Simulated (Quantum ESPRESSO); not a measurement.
**Magnetic state of BaMn2Sb2 from several starts**

Wanted: the moments of BaMn2Sb2 and the energy of each order that was tried.

Main program and level: Quantum ESPRESSO 7.5; PBE; plane waves with GBRV 1.5 PBE potentials, no spin-orbit coupling.

**1. The starting structure**

It takes space group I4/mmm (No. 139, tetragonal). Conventional cell: a = 4.530 Å, b = 4.530 Å, c = 12.944 Å, α = 90.00°, β = 90.00°, γ = 90.00°. Nearest to Ba lie 8 Sb at 3.66 Å and 8 Mn at 3.95 Å. Mn has 4 Sb at 2.70 Å and 4 Mn at 3.20 Å and 4 Ba at 3.95 Å nearest. Nearest to Sb lie 4 Mn at 2.70 Å and 1 Sb at 3.53 Å and 4 Ba at 3.66 Å. Farther neighbours are not listed.

The cell comes from Materials Project 2023-11-01, a database of computed structures, and need not be the stable phase.

**2. Start 1: ferro ++**

The signs are those of the starting moments on the seeded atoms, the atoms that are given a moment.

The input, pw.in:

```
&CONTROL
  calculation = 'scf'
  prefix = 'pwscf'
  outdir = './tmp'
  pseudo_dir = './pseudo'
  disk_io = 'nowf'
/
&SYSTEM
  ibrav = 0
  celldm(1) = 8
  nat = 5
  ntyp = 3
  ecutwfc = 40
  ecutrho = 280
  nbnd = 49
  occupations = 'smearing'
  smearing = 'fd'
  degauss = 0.00367493
  nspin = 2
  starting_magnetization(1) = 0
  starting_magnetization(2) = 0.2333
  starting_magnetization(3) = 0
/
&ELECTRONS
  conv_thr = 1d-08
  electron_maxstep = 150
  mixing_beta = 0.3
/
ATOMIC_SPECIES
Ba    137.3270 ba_pbe_v1.uspp.F.UPF
Mn     54.9380 mn_pbe_v1.5.uspp.F.UPF
Sb    121.7600 sb_pbe_v1.4.uspp.F.UPF
CELL_PARAMETERS alat
  -0.5350648500468    0.5350648500468    1.5287676478349
   0.5350648500468   -0.5350648500468    1.5287676478349
   0.5350648500468    0.5350648500468   -1.5287676478349
ATOMIC_POSITIONS crystal
Ba      0.0000000000    0.0000000000    0.0000000000
Mn      0.7500000000    0.2500000000    0.5000000000
Mn      0.2500000000    0.7500000000    0.5000000000
Sb      0.6362330000    0.6362330000    0.0000000000
Sb      0.3637670000    0.3637670000    0.0000000000
K_POINTS automatic
10 10 10 0 0 0
```

Run with:

```
$ OMP_NUM_THREADS=1 mpirun -n 8 pw.x -nk 8 -in pw.in > pw.out
```

Output:

```text
Program PWSCF v.7.5 starts

     Message from routine setup:
     using ibrav=0 with symmetry is DISCOURAGED, use correct ibrav instead

     K-points division:     npool     =       8
     Subspace diagonalization in iterative solution of the eigenvalue problem:

     G-vector sticks info
     --------------------
     sticks:   dense  smooth     PW     G-vecs:    dense   smooth      PW
     Sum        3309    1889    639                70853    30689    6101

     Using Slab Decomposition

     bravais-lattice index     =            0
     lattice parameter (alat)  =       8.0000  a.u.
     unit-cell volume          =     896.3637 (a.u.)^3
     number of atoms/cell      =            5
     number of atomic types    =            3
     number of electrons       =        70.00
     number of Kohn-Sham states=           49
     kinetic-energy cutoff     =      40.0000  Ry
     charge density cutoff     =     280.0000  Ry
     scf convergence threshold =      1.0E-08
     mixing beta               =       0.3000
     number of iterations used =            8  plain     mixing
     Exchange-correlation=  SLA  PW   PBX  PBC
                           (   1   4   3   4   0   0   0)

     celldm(1)=   8.000000  celldm(2)=   0.000000  celldm(3)=   0.000000
     celldm(4)=   0.000000  celldm(5)=   0.000000  celldm(6)=   0.000000

     crystal axes: (cart. coord. in units of alat)
               a(1) = (  -0.535065   0.535065   1.528768 )
               a(2) = (   0.535065  -0.535065   1.528768 )
               a(3) = (   0.535065   0.535065  -1.528768 )

     reciprocal axes: (cart. coord. in units 2 pi/alat)
               b(1) = ( -0.000000  0.934466  0.327061 )
               b(2) = (  0.934466 -0.000000  0.327061 )
               b(3) = (  0.934466  0.934466  0.000000 )

     PseudoPot. # 1 for Ba read from file:
     ba_pbe_v1.uspp.F.UPF
     Pseudo is Ultrasoft + core correction, Zval = 10.0
     Generated by new atomic code, or converted to UPF format
     Using radial grid of  907 points,  7 beta functions with:
                l(1) =   0
                l(2) =   0
                l(3) =   1
                l(4) =   1
                l(5) =   2
                l(6) =   2
                l(7) =   3
     Q(r) pseudized with  6 coefficients,  rinner =    1.700   1.700   1.700
                                                       1.700   1.700   1.700
                                                       1.700

     PseudoPot. # 2 for Mn read from file:
     mn_pbe_v1.5.uspp.F.UPF
     Pseudo is Ultrasoft + core correction, Zval = 15.0
     Generated by new atomic code, or converted to UPF format
     Using radial grid of  859 points,  6 beta functions with:
                l(1) =   0
                l(2) =   0
                l(3) =   1
                l(4) =   1
                l(5) =   2
                l(6) =   2
     Q(r) pseudized with  8 coefficients,  rinner =    0.950   0.950   0.950
                                                       0.950   0.950

     PseudoPot. # 3 for Sb read from file:
     sb_pbe_v1.4.uspp.F.UPF
     Pseudo is Ultrasoft + core correction, Zval = 15.0
     Generated by new atomic code, or converted to UPF format
     Using radial grid of  891 points,  6 beta functions with:
                l(1) =   0
                l(2) =   0
                l(3) =   1
                l(4) =   1
                l(5) =   2
                l(6) =   2
     Q(r) pseudized with  8 coefficients,  rinner =    1.350   1.350   1.350
                                                       1.350   1.350

     atomic species   valence    mass     pseudopotential
     Ba               10.00   137.32700     Ba( 1.00)
     Mn               15.00    54.93800     Mn( 1.00)
     Sb               15.00   121.76000     Sb( 1.00)

     Starting magnetic structure
     atomic species   magnetization
     Ba              0.000
     Mn              0.233
     Sb              0.000

     16 Sym. Ops., with inversion, found

   Cartesian axes

     site n.     atom                  positions (alat units)
         1        Ba     tau(   1) = (   0.0000000   0.0000000   0.0000000  )
         2        Mn     tau(   2) = (   0.0000000   0.5350649   0.7643838  )
         3        Mn     tau(   3) = (   0.5350649   0.0000000   0.7643838  )
         4        Sb     tau(   4) = (  -0.0000000   0.0000000   1.9453049  )
         5        Sb     tau(   5) = (   0.0000000   0.0000000   1.1122304  )

     number of k points=   102  Fermi-Dirac smearing, width (Ry)=  0.0037

     Number of k-points >= 100: set verbosity='high' to print them.

     Dense  grid:    70853 G-vectors     FFT dimensions: (  75,  75,  75)

     Smooth grid:    30689 G-vectors     FFT dimensions: (  60,  60,  60)

     Check: negative core charge=   -0.000022
     Generating pointlists ...
     new r_m :   0.3563 (alat units)  2.8504 (a.u.) for type    1
     new r_m :   0.2633 (alat units)  2.1060 (a.u.) for type    2
     new r_m :   0.2633 (alat units)  2.1060 (a.u.) for type    3

     Initial potential from superposition of free atoms

     starting charge      66.9848, renormalised to      70.0000

     negative rho (up, down):  5.002E-02 5.003E-02
     Starting wfcs are   57 randomized atomic wfcs

     Self-consistent Calculation

     iteration #  1     ecut=    40.00 Ry     beta= 0.30
     Davidson diagonalization with overlap
     ethr =  1.00E-02,  avg # of iterations =  4.5

     negative rho (up, down):  4.491E-02 4.501E-02

     total energy              =    -856.68143935 Ry
     estimated scf accuracy    <      17.06833246 Ry

     total magnetization       =     3.49 Bohr mag/cell
     absolute magnetization    =     3.76 Bohr mag/cell

     iteration #  2     ecut=    40.00 Ry     beta= 0.30
     Davidson diagonalization with overlap
     ethr =  1.00E-02,  avg # of iterations =  3.5

     negative rho (up, down):  4.435E-02 4.442E-02

     total energy              =    -859.87104972 Ry
     estimated scf accuracy    <      45.09655660 Ry

     total magnetization       =     0.48 Bohr mag/cell
     absolute magnetization    =     0.51 Bohr mag/cell

     iteration #  3     ecut=    40.00 Ry     beta= 0.30
     Davidson diagonalization with overlap
     ethr =  1.00E-02,  avg # of iterations =  2.0

     negative rho (up, down):  4.382E-02 4.390E-02

     total energy              =    -862.65246433 Ry
     estimated scf accuracy    <       0.65774391 Ry

     total magnetization       =     5.77 Bohr mag/cell
     absolute magnetization    =     6.17 Bohr mag/cell

     [... further iterations left out ...]

     iteration # 12     ecut=    40.00 Ry     beta= 0.30
     Davidson diagonalization with overlap
     ethr =  4.78E-09,  avg # of iterations =  3.4

     negative rho (up, down):  4.322E-02 4.395E-02

     total energy              =    -862.71334351 Ry
     estimated scf accuracy    <       0.00000234 Ry

     total magnetization       =     7.63 Bohr mag/cell
     absolute magnetization    =     8.10 Bohr mag/cell

     iteration # 13     ecut=    40.00 Ry     beta= 0.30
     Davidson diagonalization with overlap
     ethr =  3.35E-09,  avg # of iterations =  2.2

     negative rho (up, down):  4.322E-02 4.395E-02

     total energy              =    -862.71334400 Ry
     estimated scf accuracy    <       0.00000012 Ry

     total magnetization       =     7.63 Bohr mag/cell
     absolute magnetization    =     8.11 Bohr mag/cell

     iteration # 14     ecut=    40.00 Ry     beta= 0.30
     Davidson diagonalization with overlap
     ethr =  1.70E-10,  avg # of iterations =  3.3

     negative rho (up, down):  4.322E-02 4.396E-02

     total energy              =    -862.71334409 Ry
     estimated scf accuracy    <       0.00000002 Ry

     total magnetization       =     7.63 Bohr mag/cell
     absolute magnetization    =     8.11 Bohr mag/cell

     iteration # 15     ecut=    40.00 Ry     beta= 0.30
     Davidson diagonalization with overlap
     ethr =  2.76E-11,  avg # of iterations =  3.2

     negative rho (up, down):  4.322E-02 4.395E-02

     Magnetic moment per site  (integrated on atomic sphere of radius R)
     atom   1 (R=0.356)  charge=  8.1956  magn=  0.0464
     atom   2 (R=0.263)  charge= 13.5094  magn=  3.6071
     atom   3 (R=0.263)  charge= 13.5094  magn=  3.6071
     atom   4 (R=0.263)  charge= 12.2911  magn= -0.0575
     atom   5 (R=0.263)  charge= 12.2911  magn= -0.0575

     End of self-consistent calculation

     Number of k-points >= 100: set verbosity='high' to print the bands.

     the Fermi energy is    10.8248 ev

!    total energy              =    -862.71334413 Ry
     estimated scf accuracy    <          1.6E-09 Ry
     smearing contrib. (-TS)   =      -0.00272734 Ry
     internal energy E=F+TS    =    -862.71061679 Ry

     The total energy is F=E-TS. E is the sum of the following terms:
     one-electron contribution =    -527.91002143 Ry
     hartree contribution      =     294.93627793 Ry
     xc contribution           =    -169.30028304 Ry
     ewald contribution        =    -460.43659025 Ry

     total magnetization       =     7.64 Bohr mag/cell
     absolute magnetization    =     8.11 Bohr mag/cell

     convergence has been achieved in  15 iterations

=------------------------------------------------------------------------------=
   JOB DONE.
=------------------------------------------------------------------------------=
```

The job ended after 5.4 min (8 MPI ranks of Arm Neoverse V1, shared host; peak memory 2.1 GiB; 42 min of CPU time).

Spin moment in the atom's sphere by atom:

| atom | spin moment in the atom's sphere (μB) |
| --- | --- |
| Ba1 | 0.05 |
| Mn2 | 3.61 |
| Mn3 | 3.61 |
| Sb4 | -0.06 |
| Sb5 | -0.06 |

This step gave:

| Quantity | Value |
| --- | --- |
| smearing term TS | 0.03711 eV |
| magnetization | 7.635 μB |
| absolute magnetization | 8.106 μB |
| final state | ferromagnetic |

Spin density in the ac plane of the conventional cell at fractional y = 0.000, with atoms of Ba and Mn and Sb within 0.2 Å of it.

Values in e/Å³, 24 rows by 14 columns, each cell a mean:
```
0.0 0.0 0.0 0.0 0.0 0.0 0.0 0.0 0.0 0.0 0.0 0.0 0.0 0.0
0.0 0.0 0.0 0.0 0.0 0.0 0.0 0.0 0.0 0.0 0.0 0.0 0.0 0.0
0.0 0.0 0.0 0.0 0.0 0.0 0.0 0.0 0.0 0.0 0.0 0.0 0.0 0.0
0.0 0.0 0.0 0.0 0.0 0.0 0.1 0.1 0.1 0.0 0.0 0.0 0.0 0.0
0.0 0.0 0.0 0.0 0.1 0.3 0.6 0.8 0.4 0.2 0.1 0.0 0.0 0.0
0.0 0.0 0.0 0.0 0.2 1.0 3.7 4.6 2.2 0.5 0.1 0.0 0.0 0.0
0.0 0.0 0.0 0.0 0.2 0.8 2.7 3.4 1.6 0.3 0.1 0.0 0.0 0.0
0.0 0.0 0.0 0.0 0.0 0.1 0.3 0.3 0.2 0.1 0.0 0.0 0.0 0.0
0.0 0.0 0.0 0.0 0.0 0.0 0.0 0.0 0.0 0.0 0.0 0.0 0.0 0.0
0.0 0.0 0.0 0.0 0.0 0.0 0.0 0.0 0.0 0.0 0.0 0.0 0.0 0.0
0.0 0.0 0.0 0.0 0.0 0.0 0.0 0.0 0.0 0.0 0.0 0.0 0.0 0.0
0.0 0.0 0.0 0.0 0.0 0.0 0.0 0.0 0.0 0.0 0.0 0.0 0.0 0.0
0.0 0.0 0.0 0.0 0.0 0.0 0.0 0.0 0.0 0.0 0.0 0.0 0.0 0.0
0.0 0.0 0.0 0.0 0.0 0.0 0.0 0.0 0.0 0.0 0.0 0.0 0.0 0.0
0.0 0.0 0.0 0.0 0.0 0.0 0.0 0.0 0.0 0.0 0.0 0.0 0.0 0.0
0.0 0.0 0.0 0.0 0.0 0.0 0.1 0.1 0.0 0.0 0.0 0.0 0.0 0.0
0.0 0.0 0.0 0.0 0.1 0.2 0.6 0.8 0.4 0.1 0.0 0.0 0.0 0.0
0.0 0.0 0.0 0.0 0.2 1.0 3.8 4.7 2.3 0.5 0.1 0.0 0.0 0.0
0.0 0.0 0.0 0.0 0.2 0.8 2.6 3.4 1.5 0.4 0.1 0.0 0.0 0.0
0.0 0.0 0.0 0.0 0.1 0.1 0.3 0.3 0.2 0.1 0.0 0.0 0.0 0.0
0.0 0.0 0.0 0.0 0.0 0.0 0.0 0.0 0.0 0.0 0.0 0.0 0.0 0.0
0.0 0.0 0.0 0.0 0.0 0.0 0.0 0.0 0.0 0.0 0.0 0.0 0.0 0.0
0.0 0.0 0.0 0.0 0.0 0.0 0.0 0.0 0.0 0.0 0.0 0.0 0.0 0.0
0.0 0.0 0.0 0.0 0.0 0.0 0.0 0.0 0.0 0.0 0.0 0.0 0.0 0.0
```
Columns run along a (4.5 Å), rows up along c (12.9 Å), edges of the conventional cell, whose origin can differ from the input's. Atoms in or near the plane, at fractional coordinates: Ba at (0.00, 0.00), Mn at (0.50, 0.75), Mn at (0.50, 0.25), Sb at (0.00, 0.64), Sb at (0.00, 0.36).

Valence density in the ac plane of the conventional cell at fractional y = 0.000, with atoms of Ba and Mn and Sb within 0.2 Å of it. It is the smooth field of the valence electrons, not physical close to the nuclei.

Ten steps, logarithmic in the rise over the least value, from '_' (-1 e/Å³) to '@' (15 e/Å³), each cell a mean:
```
==++++==------------==++++==
++++==----------------====++
----------------------------
----------------------------
----------==****++==--------
--------==##@@@@@@++==------
==========**@@@@%%++========
##**==========++========++##
@@%%**====----------==++##@@
%%##++==------------====**##
======------------------====
----------------------------
----------------------------
++====----------------====++
@@##++==------------====**%%
@@%%++====----------====##@@
**++========****++========++
====----==##@@@@@@++==----==
--------==**@@@@%%++--------
----------====++==----------
----------------------------
====----------------------==
++++====--------------==++++
__++++==------------==++++--
```
Columns run along a (4.5 Å), rows up along c (12.9 Å), edges of the conventional cell, whose origin can differ from the input's. Atoms in or near the plane, at fractional coordinates: Ba at (0.00, 0.00), Mn at (0.50, 0.75), Mn at (0.50, 0.25), Sb at (0.00, 0.64), Sb at (0.00, 0.36).

[end of part 1 of 2]

[Logs and program files are shortened in this print: banners, set-up blocks, solver, clock and traceback lines can be left out without a mark of their own.]

[Logs are printed without paths, hosts, clocks, repeated set-up lines and the standing remarks that a program may print on its own settings, such as how far it seeks lower states.]

[Hosts, paths, dates, database ids (printed as entryN), source tags and the programs' standing remarks are cut or masked in the printed files.]

[Where a cell is said to come from a database of computed structures, the database is the Materials Project.]
